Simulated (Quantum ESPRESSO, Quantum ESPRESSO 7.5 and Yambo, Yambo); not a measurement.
## A GW chain in Yambo: TlBr (Pm-3m)

Aim: the G0W0 gap of TlBr (Pm-3m) on PBE, step by step.

Program: Quantum ESPRESSO 7.5 and Yambo 5.3.0. Level of theory: PBE and many-body steps on it, plane waves. Results are calculated unless marked as measured.

## 1. Starting point

Symmetry: Pm-3m, No. 221, cubic system. The conventional cell has a = 3.980 Å, b = 3.980 Å, c = 3.980 Å, α = 90.00°, β = 90.00°, γ = 90.00°. Nearest to Tl lie 8 Br at 3.45 Å. Br has 8 Tl at 3.45 Å nearest. Farther neighbours and most contacts between anions are not listed.

As a file:

```cif
data_structure
_symmetry_space_group_name_H-M 'Pm-3m'
_symmetry_Int_Tables_number 221
_cell_length_a 3.9800
_cell_length_b 3.9800
_cell_length_c 3.9800
_cell_angle_alpha 90.000
_cell_angle_beta 90.000
_cell_angle_gamma 90.000
_cell_volume 63.04
loop_
_atom_site_label
_atom_site_type_symbol
_atom_site_symmetry_multiplicity
_atom_site_Wyckoff_symbol
_atom_site_fract_x
_atom_site_fract_y
_atom_site_fract_z
_atom_site_occupancy
Tl1 Tl 1 a 0.00000 0.00000 0.00000 1
Br1 Br 1 b 0.50000 0.50000 0.50000 1
```

The cell and positions come from the Crystallography Open Database and are kept as given unless a step says otherwise. Spin-orbit coupling is left out unless a step names it.

## 2. Ground state

This step: Quantum ESPRESSO 7.5; DFT, PBE, plane waves, norm-conserving pseudopotentials.

The ground-state density comes first.

pw.in reads:

```
&control
  calculation = 'scf'
  prefix = 'x'
  outdir = 'o'
  pseudo_dir = 'pseudo'
/
&system
  ibrav = 0
  nat = 2
  ntyp = 2
  ecutwfc = 76.0
  nbnd = 24
  force_symmorphic = .true.
/
&electrons
  conv_thr = 1e-10
  electron_maxstep = 80
  mixing_beta = 0.5
/
ATOMIC_SPECIES
  Tl 204.38 Tl.upf
  Br 79.904 Br.upf
CELL_PARAMETERS angstrom
  3.9800000000 0.0000000000 0.0000000000
  0.0000000000 3.9800000000 0.0000000000
  0.0000000000 0.0000000000 3.9800000000
ATOMIC_POSITIONS crystal
  Tl 0.0000000000 0.0000000000 0.0000000000
  Br 0.5000000000 0.5000000000 0.5000000000
K_POINTS automatic
  6 6 6 0 0 0
```

Started as:

```
$ OMP_NUM_THREADS=1 mpirun -n 4 pw.x -nk 4 -in pw.in > pw.out
```

The log of the run:

```text
Program PWSCF v.7.5 starts

     This program is part of the open-source Quantum ESPRESSO suite
     for quantum simulation of materials; please cite
         "P. Giannozzi et al., J. Phys.:Condens. Matter 21 395502 (2009);
         "P. Giannozzi et al., J. Phys.:Condens. Matter 29 465901 (2017);
         "P. Giannozzi et al., J. Chem. Phys. 152 154105 (2020);
     in publications or presentations arising from this work. More details at
     Message from routine setup:
     using ibrav=0 with symmetry is DISCOURAGED, use correct ibrav instead

     G-vector sticks info

     bravais-lattice index     =            0
     lattice parameter (alat)  =       7.5211  a.u.
     unit-cell volume          =     425.4473 (a.u.)^3
     number of atoms/cell      =            2
     number of atomic types    =            2
     number of electrons       =        38.00
     number of Kohn-Sham states=           24
     kinetic-energy cutoff     =      76.0000  Ry
     charge density cutoff     =     304.0000  Ry
     scf convergence threshold =      1.0E-10
     mixing beta               =       0.5000
     number of iterations used =            8  plain     mixing
     Exchange-correlation= PBE
                           (   1   4   3   4   0   0   0)

     celldm(1)=   7.521110  celldm(2)=   0.000000  celldm(3)=   0.000000
     celldm(4)=   0.000000  celldm(5)=   0.000000  celldm(6)=   0.000000

     crystal axes: (cart. coord. in units of alat)
               a(1) = (   1.000000   0.000000   0.000000 )
               a(2) = (   0.000000   1.000000   0.000000 )
               a(3) = (   0.000000   0.000000   1.000000 )

     reciprocal axes: (cart. coord. in units 2 pi/alat)
               b(1) = (  1.000000  0.000000  0.000000 )
               b(2) = (  0.000000  1.000000  0.000000 )
               b(3) = (  0.000000  0.000000  1.000000 )
     Pseudo is Norm-conserving + core correction, Zval = 21.0
     Generated using ONCVPSP code by D. R. Hamann
     Using radial grid of 2026 points,  7 beta functions with:
     Pseudo is Norm-conserving + core correction, Zval = 17.0
     Generated using ONCVPSP code by D. R. Hamann
     Using radial grid of 1098 points,  6 beta functions with:
     Tl               21.00   204.38000     Tl( 1.00)
     Br               17.00    79.90400     Br( 1.00)

     48 Sym. Ops., with inversion, found

   Cartesian axes

     site n.     atom                  positions (alat units)
         1        Tl     tau(   1) = (   0.0000000   0.0000000   0.0000000  )
         2        Br     tau(   2) = (   0.5000000   0.5000000   0.5000000  )

     number of k points=    20
                       cart. coord. in units 2pi/alat
        k(    1) = (   0.0000000   0.0000000   0.0000000), wk =   0.0092593
        k(    2) = (   0.0000000   0.0000000   0.1666667), wk =   0.0555556
        k(    3) = (   0.0000000   0.0000000   0.3333333), wk =   0.0555556
        k(    4) = (   0.0000000   0.0000000  -0.5000000), wk =   0.0277778
        k(    5) = (   0.0000000   0.1666667   0.1666667), wk =   0.1111111
        k(    6) = (   0.0000000   0.1666667   0.3333333), wk =   0.2222222
        k(    7) = (   0.0000000   0.1666667  -0.5000000), wk =   0.1111111
        k(    8) = (   0.0000000   0.3333333   0.3333333), wk =   0.1111111
        k(    9) = (   0.0000000   0.3333333  -0.5000000), wk =   0.1111111
        k(   10) = (   0.0000000  -0.5000000  -0.5000000), wk =   0.0277778
     [... 8 further rows ...]
        k(   19) = (   0.3333333  -0.5000000  -0.5000000), wk =   0.0555556
        k(   20) = (  -0.5000000  -0.5000000  -0.5000000), wk =   0.0092593

     Dense  grid:    38089 G-vectors     FFT dimensions: (  45,  45,  45)

     Initial potential from superposition of free atoms

     starting charge      37.9950, renormalised to      38.0000
     Starting wfcs are   22 randomized atomic wfcs +    2 random wfcs

     per-process dynamical memory:    34.4 Mb

     Self-consistent Calculation

     iteration #  1     ecut=    76.00 Ry     beta= 0.50

     Threshold (ethr) on eigenvalues was too large:
     Diagonalizing with lowered threshold

     total energy              =    -652.97522549 Ry
     estimated scf accuracy    <       0.05541468 Ry

     iteration #  2     ecut=    76.00 Ry     beta= 0.50

     total energy              =    -652.98900958 Ry
     estimated scf accuracy    <       0.00389630 Ry

     iteration #  3     ecut=    76.00 Ry     beta= 0.50

     total energy              =    -652.98954180 Ry
     estimated scf accuracy    <       0.00048605 Ry

     iteration #  4     ecut=    76.00 Ry     beta= 0.50

     total energy              =    -652.98960026 Ry
     estimated scf accuracy    <       0.00001841 Ry

     iteration #  5     ecut=    76.00 Ry     beta= 0.50

     total energy              =    -652.98960396 Ry
     estimated scf accuracy    <       0.00000608 Ry

     iteration #  6     ecut=    76.00 Ry     beta= 0.50

     total energy              =    -652.98960467 Ry
     estimated scf accuracy    <       0.00000283 Ry

     iteration #  7     ecut=    76.00 Ry     beta= 0.50

     total energy              =    -652.98960529 Ry
     estimated scf accuracy    <       0.00000016 Ry

     iteration #  8     ecut=    76.00 Ry     beta= 0.50

     total energy              =    -652.98960531 Ry
     estimated scf accuracy    <          5.9E-10 Ry

     iteration #  9     ecut=    76.00 Ry     beta= 0.50

     End of self-consistent calculation

          k = 0.0000 0.0000 0.0000 (  4729 PWs)   bands (ev):

  -117.9294 -63.0348 -63.0348 -63.0348 -51.9405 -51.9405 -51.9405 -51.9402
   -51.9402  -6.2062  -2.5774  -2.5774  -2.4015  -2.4015  -2.4015   2.8811
     6.2296   6.2296   6.2296  14.5495  14.5495  14.7602  14.7602  14.7602

          k = 0.0000 0.0000 0.1667 (  4773 PWs)   bands (ev):

  -117.9295 -63.0349 -63.0348 -63.0348 -51.9405 -51.9405 -51.9405 -51.9402
   -51.9402  -6.1500  -2.5748  -2.5445  -2.4167  -2.4167  -2.4001   2.6523
     6.3442   6.3442   6.3873  12.7392  14.3884  14.3884  14.7214  16.0518

          k = 0.0000 0.0000 0.3333 (  4769 PWs)   bands (ev):

  -117.9295 -63.0350 -63.0348 -63.0348 -51.9405 -51.9405 -51.9405 -51.9402
   -51.9401  -6.0320  -2.5697  -2.4810  -2.4467  -2.4467  -2.3974   2.2095
     6.5925   6.5925   6.9390  10.5793  13.6595  13.6595  15.1843  18.3902

          k = 0.0000 0.0000-0.5000 (  4748 PWs)   bands (ev):

     [... further k-points ...]

     highest occupied, lowest unoccupied level (ev):     7.5293    9.3938

!    total energy              =    -652.98960531 Ry
     estimated scf accuracy    <          6.0E-11 Ry

     The total energy is the sum of the following terms:
     one-electron contribution =    -372.40856520 Ry
     hartree contribution      =     184.27710542 Ry
     xc contribution           =    -113.33962619 Ry
     ewald contribution        =    -351.51851935 Ry

     convergence has been achieved in   9 iterations

     XML data file, charge density, pseudopotentials, collected wavefunctions

=------------------------------------------------------------------------------=
   JOB DONE.
=------------------------------------------------------------------------------=
```

It took 6.8 s on 4 MPI ranks of Intel Xeon 6975P-C (Granite Rapids), shared host; peak memory 0.33 GiB; 26 s of CPU time.

Numbers from this step:

```
total energy               : -8884.3762 eV
gap                        : 1.864 eV
k of the valence top       : 0, 0, -0.5
k of the conduction bottom : 0, 0, -0.5
least direct gap           : 1.864 eV
```

The gap is direct, at (0.000, 0.000, -0.500).

## 3. Bands along the symmetry lines

Levels along a band path, at the cheap level, show where the edges lie and whether the meshes to come will hold them.

pw.in reads:

```
&control
  calculation = 'bands'
  prefix = 'x'
  outdir = 'o'
  pseudo_dir = 'pseudo'
/
&system
  ibrav = 0
  nat = 2
  ntyp = 2
  ecutwfc = 76.0
  nbnd = 25
  force_symmorphic = .true.
/
&electrons
  conv_thr = 1e-9
  electron_maxstep = 80
  diago_full_acc = .true.
  diago_thr_init = 5e-6
/
ATOMIC_SPECIES
  Tl 204.38 Tl.upf
  Br 79.904 Br.upf
CELL_PARAMETERS angstrom
  3.9800000000 0.0000000000 0.0000000000
  0.0000000000 3.9800000000 0.0000000000
  0.0000000000 0.0000000000 3.9800000000
ATOMIC_POSITIONS crystal
  Tl 0.0000000000 0.0000000000 0.0000000000
  Br 0.5000000000 0.5000000000 0.5000000000
K_POINTS crystal
  50
  0.00000000 0.00000000 0.00000000 1
  0.00000000 0.06250000 0.00000000 1
  0.00000000 0.12500000 0.00000000 1
  0.00000000 0.18750000 0.00000000 1
  0.00000000 0.25000000 0.00000000 1
  0.00000000 0.31250000 0.00000000 1
  0.00000000 0.37500000 0.00000000 1
  0.00000000 0.43750000 0.00000000 1
  0.00000000 0.50000000 0.00000000 1
  0.06250000 0.50000000 0.00000000 1
  0.12500000 0.50000000 0.00000000 1
  0.18750000 0.50000000 0.00000000 1
  0.25000000 0.50000000 0.00000000 1
  0.31250000 0.50000000 0.00000000 1
  0.37500000 0.50000000 0.00000000 1
  0.43750000 0.50000000 0.00000000 1
  0.50000000 0.50000000 0.00000000 1
  0.43750000 0.43750000 0.00000000 1
  0.37500000 0.37500000 0.00000000 1
  0.31250000 0.31250000 0.00000000 1
  0.25000000 0.25000000 0.00000000 1
  0.18750000 0.18750000 0.00000000 1
  0.12500000 0.12500000 0.00000000 1
  0.06250000 0.06250000 0.00000000 1
  0.00000000 0.00000000 0.00000000 1
  0.06250000 0.06250000 0.06250000 1
  0.12500000 0.12500000 0.12500000 1
  0.18750000 0.18750000 0.18750000 1
  0.25000000 0.25000000 0.25000000 1
  0.31250000 0.31250000 0.31250000 1
  0.37500000 0.37500000 0.37500000 1
  0.43750000 0.43750000 0.43750000 1
  0.50000000 0.50000000 0.50000000 1
  0.43750000 0.50000000 0.43750000 1
  0.37500000 0.50000000 0.37500000 1
  0.31250000 0.50000000 0.31250000 1
  0.25000000 0.50000000 0.25000000 1
  0.18750000 0.50000000 0.18750000 1
  0.12500000 0.50000000 0.12500000 1
  0.06250000 0.50000000 0.06250000 1
  0.00000000 0.50000000 0.00000000 1
  0.50000000 0.50000000 0.50000000 1
  0.50000000 0.50000000 0.43750000 1
  0.50000000 0.50000000 0.37500000 1
  0.50000000 0.50000000 0.31250000 1
  0.50000000 0.50000000 0.25000000 1
  0.50000000 0.50000000 0.18750000 1
  0.50000000 0.50000000 0.12500000 1
  0.50000000 0.50000000 0.06250000 1
  0.50000000 0.50000000 0.00000000 1
```

The log of the run:

```text
[banner, memory and clock lines left out]
Program PWSCF v.7.5 starts

     Atomic positions and unit cell read from directory:
     o/x.save/

     Message from routine setup:
     using ibrav=0 with symmetry is DISCOURAGED, use correct ibrav instead

     G-vector sticks info

     bravais-lattice index     =            0
     lattice parameter (alat)  =       7.5211  a.u.
     unit-cell volume          =     425.4473 (a.u.)^3
     number of atoms/cell      =            2
     number of atomic types    =            2
     number of electrons       =        38.00
     number of Kohn-Sham states=           25
     kinetic-energy cutoff     =      76.0000  Ry
     charge density cutoff     =     304.0000  Ry
     Exchange-correlation= PBE
                           (   1   4   3   4   0   0   0)

     celldm(1)=   7.521110  celldm(2)=   0.000000  celldm(3)=   0.000000
     celldm(4)=   0.000000  celldm(5)=   0.000000  celldm(6)=   0.000000

     crystal axes: (cart. coord. in units of alat)
               a(1) = (   1.000000   0.000000   0.000000 )
               a(2) = (   0.000000   1.000000   0.000000 )
               a(3) = (   0.000000   0.000000   1.000000 )

     reciprocal axes: (cart. coord. in units 2 pi/alat)
               b(1) = (  1.000000  0.000000  0.000000 )
               b(2) = (  0.000000  1.000000  0.000000 )
               b(3) = (  0.000000  0.000000  1.000000 )
     Pseudo is Norm-conserving + core correction, Zval = 21.0
     Generated using ONCVPSP code by D. R. Hamann
     Using radial grid of 2026 points,  7 beta functions with:
     Pseudo is Norm-conserving + core correction, Zval = 17.0
     Generated using ONCVPSP code by D. R. Hamann
     Using radial grid of 1098 points,  6 beta functions with:
     Tl               21.00   204.38000     Tl( 1.00)
     Br               17.00    79.90400     Br( 1.00)

     48 Sym. Ops., with inversion, found

   Cartesian axes

     site n.     atom                  positions (alat units)
         1        Tl     tau(   1) = (   0.0000000   0.0000000   0.0000000  )
         2        Br     tau(   2) = (   0.5000000   0.5000000   0.5000000  )

     number of k points=    50
                       cart. coord. in units 2pi/alat
        k(    1) = (   0.0000000   0.0000000   0.0000000), wk =   0.0400000
        k(    2) = (   0.0000000   0.0625000   0.0000000), wk =   0.0400000
        k(    3) = (   0.0000000   0.1250000   0.0000000), wk =   0.0400000
[...]
[... 38 further rows ...]
        k(   49) = (   0.5000000   0.5000000   0.0625000), wk =   0.0400000
        k(   50) = (   0.5000000   0.5000000   0.0000000), wk =   0.0400000

     Dense  grid:    38089 G-vectors     FFT dimensions: (  45,  45,  45)

     The potential is recalculated from file :
     o/x.save/charge-density

     Starting wfcs are   22 randomized atomic wfcs +    3 random wfcs

     Band Structure Calculation

     End of band structure calculation

          k = 0.0000 0.0000 0.0000 (  4729 PWs)   bands (ev):

  -117.9295 -63.0349 -63.0349 -63.0349 -51.9404 -51.9404 -51.9404 -51.9401
   -51.9401  -6.2062  -2.5775  -2.5775  -2.4016  -2.4016  -2.4016   2.8811
     6.2297   6.2297   6.2297  14.5495  14.5495  14.7602  14.7602  14.7602
    18.6878

          k = 0.0000 0.0625 0.0000 (  4773 PWs)   bands (ev):

[...]
18.9479

          k = 0.0000 0.1250 0.0000 (  4793 PWs)   bands (ev):

[...]
19.5717

[...]
k = 0.5000 0.5000 0.0625 (  4748 PWs)   bands (ev):

[...]
18.1731

          k = 0.5000 0.5000 0.0000 (  4780 PWs)   bands (ev):

[...]
-51.9400  -5.8569  -2.5049  -2.4448  -2.4448  -2.4054  -2.3498   3.7820
     4.6048   4.6048   6.8125  12.4037  12.4037  14.9207  15.2301  17.8771
    18.0509

     XML data file, pseudopotentials, collected wavefunctions
```

Wall time 3.9 s (4 MPI ranks); peak memory 0.28 GiB; 15 s of CPU time.

Numbers from this step:

```
gap                        : 1.864 eV
k of the valence top       : 0, 0.5, 0
k of the conduction bottom : 0, 0.5, 0
least direct gap           : 1.864 eV
```

The gap is 1.864 eV, as in the run before at this level.

Electronic bands along the path, in eV, zero at the top of the highest filled band:

| point | band 16 | band 17 | band 18 | band 19 | band 20 | band 21 | band 22 | band 23 |
| --- | --- | --- | --- | --- | --- | --- | --- | --- |
| Γ | -4.65 | -1.30 | -1.30 | -1.30 | 7.02 | 7.02 | 7.23 | 7.23 |
| halfway | -5.10 | -1.06 | -1.06 | -0.92 | 4.08 | 6.49 | 6.49 | 7.40 |
| X | -5.53 | -0.80 | -0.80 | 0.00 | 1.86 | 5.77 | 5.77 | 8.02 |
| halfway | -5.00 | -2.09 | -1.12 | -0.76 | 3.40 | 5.12 | 6.40 | 8.68 |
| M | -3.75 | -2.92 | -2.92 | -0.72 | 4.87 | 4.87 | 7.39 | 7.70 |
| halfway | -4.98 | -2.18 | -0.92 | -0.37 | 3.63 | 5.45 | 6.50 | 8.65 |
| Γ | -4.65 | -1.30 | -1.30 | -1.30 | 7.02 | 7.02 | 7.23 | 7.23 |
| halfway | -4.73 | -1.84 | -1.84 | -0.57 | 4.46 | 4.46 | 4.92 | 9.99 |
| R | -2.75 | -1.92 | -1.92 | -1.92 | 2.15 | 2.15 | 2.15 | 12.81 |
| halfway | -4.47 | -2.06 | -1.43 | -1.39 | 3.49 | 3.65 | 5.83 | 9.77 |
| X | -5.53 | -0.80 | -0.80 | 0.00 | 1.86 | 5.77 | 5.77 | 8.02 |
| jump to R | -2.75 | -1.92 | -1.92 | -1.92 | 2.15 | 2.15 | 2.15 | 12.81 |
| halfway | -3.34 | -2.49 | -2.49 | -1.38 | 3.42 | 3.42 | 4.13 | 9.71 |
| M | -3.75 | -2.92 | -2.92 | -0.72 | 4.87 | 4.87 | 7.39 | 7.70 |

The electronic bands as a text plot (rows in eV, shown from -8.0 to 7.2 only):

```
    6.9 |+++         +  +++   +++++                             +
    6.3 |+  +++    ++      +++ +++ +++               ++++      +
    5.6 | +    ++++         ++++                    +   ++
    5.0 |  +       +++++++++         ++++++           ++      + +
    4.4 |   +        +  ++    +         ++        ++ +       + +
    3.7 |                 ++++            +++    +  +         +
    3.1 |    +     ++                      ++    +++ +++    ++
    2.5 |     +   +                          +  ++      + ++
    1.8 |      +++                            ++         +
    1.2 |
    0.6 |
   -0.1 |      ****         **        **                **
   -0.7 |   ********************     *  **           *****     **
   -1.3 |****     * *     *   ********    *       ******    ***
   -2.0 |          ***      ***       ****************    **
   -2.6 |            ** ****                  ***         * *****
   -3.2 |              *                     *   *         ****
   -3.9 |             ****                 **     **           **
   -4.5 |**          *    *     *****   ***         *
   -5.1 |  ****   ***      *****     ***             ***
   -5.8 |      ***                                      **
   -6.4 |
   -7.0 |
   -7.7 |
         Γ      X      M          Γ            R        X|R     M
```

(Part 1 of 3 ends here.)

[Paths, hosts, dates, memory and timing lines, banners, echoed tables and standing remarks are left out of the program output.]

[Logs are printed without paths, hosts, clocks, repeated set-up lines and the standing remarks that a program may print on its own settings, such as how far it seeks lower states.]

[Runs of the session that timed out or met a known fault of the program may be left out.]

[Hosts, paths, dates, database ids (printed as entryN), source tags and the programs' standing remarks are cut or masked in the printed files.]
